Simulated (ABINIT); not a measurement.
## A GW chain in ABINIT: RbCl (Pm-3m)

How does a plane-wave GW calculation on RbCl (Pm-3m) run from the first input to the gap?

Method: LDA and many-body steps on it, plane waves, in ABINIT 10.8.3.

## 1. Set-up

The structure is cubic, space group Pm-3m (No. 221). The conventional cell has a = 3.936 Å, b = 3.936 Å, c = 3.936 Å, α = 90.00°, β = 90.00°, γ = 90.00°. Rb has 8 Cl at 3.41 Å nearest. Nearest to Cl lie 8 Rb at 3.41 Å. Farther neighbours and most contacts between anions are not listed.

Coordinates:

```cif
data_structure
_symmetry_space_group_name_H-M 'P 1'
_symmetry_Int_Tables_number 1
_cell_length_a 3.9360
_cell_length_b 3.9360
_cell_length_c 3.9360
_cell_angle_alpha 90.000
_cell_angle_beta 90.000
_cell_angle_gamma 90.000
_cell_volume 60.98
loop_
_atom_site_label
_atom_site_type_symbol
_atom_site_fract_x
_atom_site_fract_y
_atom_site_fract_z
_atom_site_occupancy
Rb1 Rb 0.00000 0.00000 0.00000 1
Cl2 Cl 0.50000 0.50000 0.50000 1
```

The cell and positions are those that the Materials Project relaxed with its own functionals (PBE, PBE+U or r2SCAN), kept fixed. This is not the form that RbCl usually takes at ambient conditions.

## 2. Ground state

This step: ABINIT 10.8.3; DFT, LDA, plane waves, norm-conserving pseudopotentials.

The ground-state density comes first.

Contents of run.abi:

```
acell 3*1.0 Angstrom
rprim 
  3.935970510000 0.000000000000 0.000000000000
  0.000000000000 3.935970510000 0.000000000000
  0.000000000000 0.000000000000 3.935970510000
ntypat 2
znucl 37 17
natom 2
typat 1 2
xred 
  0.000000000000 0.000000000000 0.000000000000
  0.500000000000 0.500000000000 0.500000000000
pp_dirpath "pseudos"
pseudos "Rb.upf, Cl.upf"
ecut 24
ngkpt 6 6 6
nshiftk 1
shiftk 0 0 0
kptopt 1
chksymbreak 0
nband 13
occopt 1
tolvrs 1e-10
nstep 60
prtwf 0
optforces 0
optstress 0
indata_prefix "in"
outdata_prefix "out"
tmpdata_prefix "tmp"
```

Launch:

```
$ OMP_NUM_THREADS=1 mpirun -n 4 abinit run.abi > log
```

Numbers of over 12 decimals in the logs are rounded to 6 here.

Log:

```text
.Version 10.8.3 of ABINIT. v10.8.2 released Aug 2026.

 Symmetries : space group Pm -3 m (#221); Bravais cP (primitive cubic)
================================================================================
 Values of the parameters that define the memory need of the present run
     intxc =       0    ionmov =       0      iscf =       7    lmnmax =       6
     lnmax =       6     mgfft =      36  mpssoang =       3    mqgrid =    3001
     natom =       2  nloc_mem =       1    nspden =       1   nspinor =       1
    nsppol =       1      nsym =      48    n1xccc =    2501    ntypat =       2
    occopt =       1   xclevel =       1
-    mband =          13        mffmem =           1         mkmem =           5
       mpw =        2332          nfft =       46656          nkpt =          20
================================================================================
  Rough estimation (10% accuracy) of disk space for files :
================================================================================

--------------------------------------------------------------------------------
------------- Echo of variables that govern the present computation ------------
--------------------------------------------------------------------------------
 -outvars: echo values of preprocessed input variables --------
            acell      1.8897261259E+00  1.8897261259E+00  1.8897261259E+00 Bohr

      chksymbreak           0
             ecut      2.40000000E+01 Hartree
-          fftalg         312

              ixc       -1012
              kpt      0.00000000E+00  0.00000000E+00  0.00000000E+00
                       1.66666667E-01  0.00000000E+00  0.00000000E+00
                       3.33333333E-01  0.00000000E+00  0.00000000E+00
                       5.00000000E-01  0.00000000E+00  0.00000000E+00
                       1.66666667E-01  1.66666667E-01  0.00000000E+00
                       3.33333333E-01  1.66666667E-01  0.00000000E+00
                       5.00000000E-01  1.66666667E-01  0.00000000E+00
                       3.33333333E-01  3.33333333E-01  0.00000000E+00
                       5.00000000E-01  3.33333333E-01  0.00000000E+00
   [... 9 further rows ...]
                       5.00000000E-01  5.00000000E-01  3.33333333E-01
                       5.00000000E-01  5.00000000E-01  5.00000000E-01
         kptrlatt        6    0    0      0    6    0      0    0    6
          kptrlen      4.46274378E+01
P           mkmem           5
            natom           2
            nband          13
            ngfft          36      36      36
             nkpt          20
            nstep          60
             nsym          48
           ntypat           2
              occ      2.000000  2.000000  2.000000  2.000000  2.000000  2.000000
                       2.000000  2.000000  0.000000  0.000000  0.000000  0.000000
                       0.000000
        optforces           0
        optstress           0
            prtwf           0
            rprim      3.9359705100E+00  0.0000000000E+00  0.0000000000E+00
[...]
spgroup         221

           tolvrs      1.00000000E-10

             xred      0.0000000000E+00  0.0000000000E+00  0.0000000000E+00
[...]
znucl       37.00000   17.00000

================================================================================

 chkinp: Checking input parameters for consistency.

================================================================================
== DATASET  1 ==================================================================
-   mpi_nproc: 4, omp_nthreads: 1 (-1 if OMP is not activated)

--- !DatasetInfo
iteration_state: {dtset: 1, }
dimensions: {natom: 2, nkpt: 20, mband: 13, nsppol: 1, nspinor: 1, nspden: 1, mpw: 2332, }
cutoff_energies: {ecut:  24.0, pawecutdg:  -1.0, }
electrons: {nelect:   1.60000000E+01, charge:   0.00000000E+00, occopt:   1.00000000E+00, tsmear:   1.00000000E-02, }

 Real(R)+Recip(G) space primitive vectors, cartesian coordinates (Bohr,Bohr^-1):
 R(1)=  7.4379063  0.0000000  0.0000000  G(1)=  0.1344464  0.0000000  0.0000000
 R(2)=  0.0000000  7.4379063  0.0000000  G(2)=  0.0000000  0.1344464  0.0000000
 R(3)=  0.0000000  0.0000000  7.4379063  G(3)=  0.0000000  0.0000000  0.1344464
 Unit cell volume ucvol=  4.1148320E+02 bohr^3
 Angles (23,13,12)=  9.00000000E+01  9.00000000E+01  9.00000000E+01 degrees

 getcut: wavevector=  0.0000  0.0000  0.0000  ngfft=  36  36  36
         ecut(hartree)=     24.000   => boxcut(ratio)=   2.19473

--- Pseudopotential description ------------------------------------------------
- Rb Generated using ONCVPSP code by D. R. Hamann
- 37.00000   9.00000  180309                  znucl, zion, pspdat
12 -1012 2 -1 2226                            pspcod,pspxc,lmax,lloc,mmax
     nproj     2     2     2
  pspatm : epsatm=   34.43095479
         --- l  ekb(1:nproj) -->
[...]
pspatm: atomic psp has been read  and splines computed

- Cl Generated using ONCVPSP code by D. R. Hamann
- 17.00000   7.00000  180309                  znucl, zion, pspdat
12 -1012 2 -1 1016                            pspcod,pspxc,lmax,lloc,mmax
     nproj     2     2     2
  pspatm : epsatm=    8.88507506
         --- l  ekb(1:nproj) -->
[...]
2   -2.920207   -0.831515
 pspatm: atomic psp has been read  and splines computed

   6.93056478E+02                                ecore*ucvol(ha*bohr**3)
--------------------------------------------------------------------------------

_setup2: Arith. and geom. avg. npw (full set) are    2312.403    2312.382

================================================================================

--- !BeginCycle
iteration_state: {dtset: 1, }
solver: {iscf: 7, nstep: 60, nline: 4, wfoptalg: 0, }
tolerances: {tolvrs: 1.00E-10, }

     iter   Etot(hartree)      deltaE(h)  residm     vres2
 ETOT  1  -43.625752825102    -4.363E+01 1.172E-01 8.524E+01
 ETOT  2  -43.648843154460    -2.309E-02 9.698E-03 3.529E+00
 ETOT  3  -43.650099599758    -1.256E-03 1.464E-03 1.112E+00
 ETOT  4  -43.650245950375    -1.464E-04 7.087E-04 5.461E-03
 ETOT  5  -43.650246330031    -3.797E-07 1.046E-03 3.941E-05
 ETOT  6  -43.650246334747    -4.717E-09 1.399E-03 1.626E-06
 ETOT  7  -43.650246334885    -1.380E-10 5.998E-04 4.542E-08
 ETOT  8  -43.650246334890    -4.988E-12 3.655E-04 6.914E-10
 ETOT  9  -43.650246334890     3.979E-13 3.672E-04 5.337E-12

 At SCF step    9       vres2   =  5.34E-12 < tolvrs=  1.00E-10 =>converged.

--- !ResultsGS
iteration_state: {dtset: 1, }
comment   : Summary of ground state results
lattice_vectors:
- [  7.4379063,   0.0000000,   0.0000000, ]
- [  0.0000000,   7.4379063,   0.0000000, ]
- [  0.0000000,   0.0000000,   7.4379063, ]
lattice_lengths: [   7.43791,    7.43791,    7.43791, ]
lattice_angles: [ 90.000,  90.000,  90.000, ] # degrees, (23, 13, 12)
lattice_volume:   4.1148320E+02
convergence: {deltae:  3.979E-13, res2:  5.337E-12, residm:  3.672E-04, diffor:  0.000E+00, }
etotal    :  -4.36502463E+01
entropy   :   0.00000000E+00
fermie    :  -1.69342842E-02
cartesian_stress_tensor: null
pressure_GPa: null
xred      :
- [  0.0000E+00,   0.0000E+00,   0.0000E+00, Rb]
- [  5.0000E-01,   5.0000E-01,   5.0000E-01, Cl]
cartesian_forces: null
force_length_stats: {min: null, max: null, mean: null, }

 Integrated electronic density in atomic spheres:
 ------------------------------------------------
 Atom  Sphere_radius  Integrated_density
    1        2.00000          5.99947195
    2        2.00000          5.03206509
================================================================================

 ----iterations are completed or convergence reached----

 Mean square residual over all n,k,spin=   44.570E-07; max=  36.724E-05
 reduced coordinates (array xred) for    2 atoms
       0.000000000000      0.000000000000      0.000000000000
       0.500000000000      0.500000000000      0.500000000000
 rms dE/dt=  0.0000E+00; max dE/dt=  0.0000E+00; dE/dt below (all hartree)
    1       0.000000000000      0.000000000000      0.000000000000
    2       0.000000000000      0.000000000000      0.000000000000

 cartesian coordinates (angstrom) at end:
    1      0.000000     0.000000     0.000000
    2      1.967985     1.967985     1.967985
 length scales=  1.889726125908  1.889726125908  1.889726125908 bohr
              =  1.000000000000  1.000000000000  1.000000000000 angstroms
 prteigrs : about to open file out_EIG
 Fermi (or HOMO) energy (hartree) =  -0.01693   Average Vxc (hartree)=  -0.32565
 Eigenvalues (hartree) for nkpt=  20  k points:
 kpt#   1, nband= 13, wtk=  0.00463, kpt=  0.0000  0.0000  0.0000 (reduced coord)
  -0.91673   -0.46998   -0.32537   -0.32537   -0.32537   -0.02048   -0.02048   -0.02048
   0.14930    0.20090    0.20090    0.38104    0.38104
 prteigrs : prtvol=0 or 1, do not print more k-points.

--- !EnergyTerms
iteration_state     : {dtset: 1, }
comment             : Components of total free energy in Hartree
kinetic             :  1.28411824148637E+01
hartree             :  6.45003414987532E+00
xc                  : -1.15142136546792E+01
Ewald energy        : -3.15876931880522E+01
psp_core            :  1.68428863202550E+00
local_psp           : -2.25858502844460E+01
non_local_psp       :  1.06200559552293E+00
total_energy        : -4.36502463348899E+01
total_energy_eV     : -1.18778371275091E+03
band_energy         : -4.99785927307085E+00

== END DATASET(S) ==============================================================
================================================================================

 -outvars: echo values of variables after computation  --------
           etotal     -4.3650246335E+01
            nband          13
             nkpt          20
          spgroup         221
 [... the other variables as echoed above ...]

 Calculation completed.
```

It took 5.1 s on 4 MPI ranks of Arm Neoverse V2, shared host; peak memory 0.27 GiB; 20 s of CPU time.

Numbers from this step:

| Quantity | Value |
| --- | --- |
| total energy | -1187.7837 eV |
| gap | 4.523 eV |
| k of the valence top | 0.5, 0.5, 0 |
| k of the conduction bottom | 0, 0, 0 |
| least direct gap | 4.620 eV |

The gap is indirect, with the least direct gap 0.10 eV higher.

[end of part 1 of 3]

[Paths, hosts, dates, memory and timing lines, banners, echoed tables and standing remarks are left out of the program output.]

[Logs are printed without paths, hosts, clocks, repeated set-up lines and the standing remarks that a program may print on its own settings, such as how far it seeks lower states.]

[Runs of the session that timed out or met a known fault of the program may be left out.]

[Hosts, paths, dates, database ids (printed as entryN), source tags and the programs' standing remarks are cut or masked in the printed files.]

[G0W0 gaps are taken among the corrected bands and points alone; a level outside them can change the order at an edge.]

[Where the unnamed code stands beside ABINIT at settings called matched, ABINIT's density can come from a denser mesh and the files from another edition; pairs whose starting gaps differed by over 0.03 eV were left out, so agreement reads better than it is.]
